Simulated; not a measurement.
# BaMoO3 (Pm-3m): how robust is the cRPA U?, part 2 of 2

Wanted: the sensitivity and cost of U and J for BaMoO3 (Pm-3m).

Constrained RPA on LDA, plane waves, PAW.

So far. Step 4 (Changed: 2×2×2 mesh): On the Mo t2g shell, screening brings the on-site interaction from 12.4 eV down to U = 3.09 eV. Step 6 (Changed: accuracy low): On the Mo t2g shell, screening brings the on-site interaction from 11.5 eV down to U = 2.81 eV.

### 7. Changed: a hybrid parent, which the program doesn't serve

This step: constrained RPA on HSE06, plane waves, PAW.

input.yaml

```yaml
crystal:
  lattice:
    - [0.0, -4.04839936, 0.0]
    - [-4.04839936, 0.0, 0.0]
    - [0.0, 0.0, -4.04839936]
  atoms:
    - { symbol: Ba, position: [0.5, 0.5, 0.5] }
    - { symbol: Mo, position: [0.0, 0.0, 0.0] }
    - { symbol: O, position: [0.0, 0.5, 0.0] }
    - { symbol: O, position: [0.0, 0.0, 0.5] }
    - { symbol: O, position: [0.5, 0.0, 0.0] }
kpoints:
  mp_grid: { grid: [6, 6, 6] }
hamiltonian:
  xc: hse06
scf:
  occupations: { method: gaussian, width: 0.08 }
  n_extra_bands: 19
  max_iter: 150
  lower_state_search: "off"
output:
  crpa:
    kmesh: [6, 6, 6]
    target_bands: [v1, c2]
    projections: [{ species: Mo, l: d, shell: 4, orbitals: [dxz, dyz, dxy] }]
```

Started as:

```bash
$ dft run input.yaml --threads 4 --pin off --max-ram 14745MiB --backend cpu --events-out ev --progress --plain --runs-dir out
```

Numbers of over 12 decimals in the logs are rounded to 6 here.

The program printed:

```text
Error: output.crpa with hamiltonian.xc: <hybrid> — the cRPA pass is not lent the exchange term, and with exact exchange the velocity is complete only between two filled bands or a filled and an empty one, where its q→0 head needs it between a partly filled band and a filled or an empty one too; use an LDA or GGA functional, or a τ-reading meta-GGA without exact exchange such as r2scan
```

Run time: 0.04 s. Hardware: 4 threads of Arm Neoverse N1, shared host; peak memory 0.031 GiB.

The program refused the input before any cycle.

The program's message: “Error: output.crpa with hamiltonian.xc: <hybrid> — the cRPA pass is not lent the exchange term, and with exact exchange the velocity is complete only between two filled bands or a filled and an empty …”

The fault put into this input: a hybrid parent, which the program doesn't serve.

### 8. Changed: potentials

This step: constrained RPA on LDA, plane waves, norm-conserving pseudopotentials.

Edit input.yaml of step 7 so:

```diff
@@ -14,3 +14,4 @@
 hamiltonian:
-  xc: hse06
+  xc: lda
+  pseudopotentials: { kind: nc }
 scf:
```

The program printed:

```text
[...]
Crystal: 5 atoms, lattice volume = 66.351 Å³
Basis set: ecut = 1142.878222 eV, 5743 PW (Γ)
Bands: 40, of which v1, the nominal top of the filled ones, is band 21 counted from 1 (20 counted from 0)
Symmetry: 48 space group operations
[...]
k-points: 20 of 216
[...]
k-point 19: bands = [... 17 lower, 10.7138, 10.7138, 10.7138, 15.6011, 15.6011, 15.6011, 17.4400, 17.4400, ... 15 higher]
[...]
χ-basis size per q: N_G = 230..280
[...]
Site 1, 4D, 3 of 5 d orbitals (Wannier functions 1, 2, 3; wannier90's mr 2, 3, 5):
      screened: U = 2.8427 eV, U' = 2.2497 eV, J = 0.2836 eV
      screened, to within: U = 6.0e-3 eV, U' = 6.0e-3 eV, J = 8.4e-4 eV
      bare: V = 11.4786 eV, V' = 10.5844 eV, J = 0.3982 eV
[...]
[key lines of the parts left out:]
SCF converged after 8 iterations
Free energy (F): -4032.771993 eV
Fermi energy:    14.042316 eV
```

Elapsed: 19 min, on 4 threads; peak memory 1.9 GiB; 73 min of CPU time.

This step gave:

```yaml
u: 2.843 eV
u_prime_inter_orbital: 2.250 eV
j: 0.2836 eV
bare_v: 11.48 eV
bare_j: 0.3982 eV
stated_bound_on_u: 0.005984 eV
u_over_bare_v: 0.2477
electrons_in_the_window: 2.000
head_of_the_constrained_inverse_dielectric_matrix: 0.1941
least_eigenvalue_of_the_projection_s_overlap: 0.6080
target_functions: 3
bands_in_the_sums: 46
width_of_the_target_bands: 3.561 eV
weight_of_the_projected_orbitals_in_the_window: 0.7230
```

On the Mo t2g shell, screening brings the on-site interaction from 11.5 eV down to U = 2.84 eV.

### 9. Changed: potentials

This step: constrained RPA on LDA, plane waves, PAW.

Edit input.yaml of step 8 so:

```diff
@@ -15,3 +15,3 @@
   xc: lda
-  pseudopotentials: { kind: nc }
+  pseudopotentials: { kind: paw, source: dft }
 scf:
```

The program printed:

```text
[...]
Crystal: 5 atoms, lattice volume = 66.351 Å³
Basis set: ecut = 930 eV, 4337 PW (Γ)
Bands: 40, of which v1, the nominal top of the filled ones, is band 21 counted from 1 (20 counted from 0)
Symmetry: 48 space group operations
[...]
k-points: 20 of 216
[...]
k-point 19: bands = [... 17 lower, 10.6745, 10.6745, 10.6745, 15.5630, 15.5630, 15.5630, 17.3777, 17.3777, ... 15 higher]
[...]
χ-basis size per q: N_G = 230..280
[...]
Site 1, 4D, 3 of 5 d orbitals (Wannier functions 1, 2, 3; wannier90's mr 2, 3, 5):
      screened: U = 2.8338 eV, U' = 2.2415 eV, J = 0.2833 eV
      screened, to within: U = 4.4e-3 eV, U' = 4.4e-3 eV, J = 6.6e-4 eV
      bare: V = 11.4656 eV, V' = 10.5721 eV, J = 0.3979 eV
[...]
[key lines of the parts left out:]
SCF converged after 9 iterations
Free energy (F): -12280.063934 eV
Fermi energy:    14.000293 eV
```

It took 19 min on 4 threads; peak memory 1.7 GiB; 74 min of CPU time.

This step gave:

```yaml
u: 2.834 eV
u_prime_inter_orbital: 2.241 eV
j: 0.2833 eV
bare_v: 11.47 eV
bare_j: 0.3979 eV
stated_bound_on_u: 0.004317 eV
u_over_bare_v: 0.2472
electrons_in_the_window: 2.000
head_of_the_constrained_inverse_dielectric_matrix: 0.1934
least_eigenvalue_of_the_projection_s_overlap: 0.6073
target_functions: 3
bands_in_the_sums: 46
width_of_the_target_bands: 3.570 eV
weight_of_the_projected_orbitals_in_the_window: 0.7225
```

On the Mo t2g shell, screening brings the on-site interaction from 11.5 eV down to U = 2.83 eV.

### 10. Side by side

Times are wall times on 4 threads of Arm Neoverse N1, shared host, good to a factor of about two.

```
          run  bare V (eV)  U (eV)  J (eV)  bound on U (eV)  width (eV)     time
target window        11.47   2.836   0.284           0.0039        3.56  5.8 min
   4×4×4 mesh        11.53   2.811   0.285           0.0039        3.56     60 s
   2×2×2 mesh        12.35   3.088   0.312           0.0058        3.56    9.6 s
 accuracy low        11.47   2.807   0.282           0.0862        3.56  2.5 min
   potentials        11.48   2.843   0.284           0.0060        3.56   19 min
   potentials        11.47   2.834   0.283           0.0043        3.57   19 min
```

### 11. Outcome

```yaml
target_window: U 2.84 eV, J 0.28 eV
4x4x4_mesh: U 2.81 eV, J 0.29 eV
2x2x2_mesh: U 3.09 eV, J 0.31 eV
accuracy_low: U 2.81 eV, J 0.28 eV
potentials: U 2.84 eV, J 0.28 eV
potentials: U 2.83 eV, J 0.28 eV
```

In words: 4×4×4 mesh moves U by −0.02 eV at 0.17 times the time. 2×2×2 mesh moves U by +0.25 eV at 0.028 times the time. Accuracy low moves U by −0.03 eV (within the solver's bounds, for the mean over orbitals) at 0.44 times the time. Potentials moves U by +0.01 eV (within the solver's bounds, for the mean over orbitals) at 3.3 times the time. Potentials moves U by −0.002 eV (within the solver's bounds, for the mean over orbitals) at 3.3 times the time. The printed bound covers the solver alone, not the mesh, and no denser mesh than the base was run. The parent state is non-magnetic and the interaction static (zero frequency); U depends on the window and the orbitals, so it belongs to this model alone.

[Paths, hosts, dates, memory and timing lines, banners, echoed tables and standing remarks are left out of the program output.]

[Logs are printed without paths, hosts, clocks, repeated set-up lines and the standing remarks that a program may print on its own settings, such as how far it seeks lower states.]

[Runs of the session that timed out or met a known fault of the program may be left out.]

[Hosts, paths, dates, database ids (printed as entryN), source tags and the programs' standing remarks are cut or masked in the printed files.]
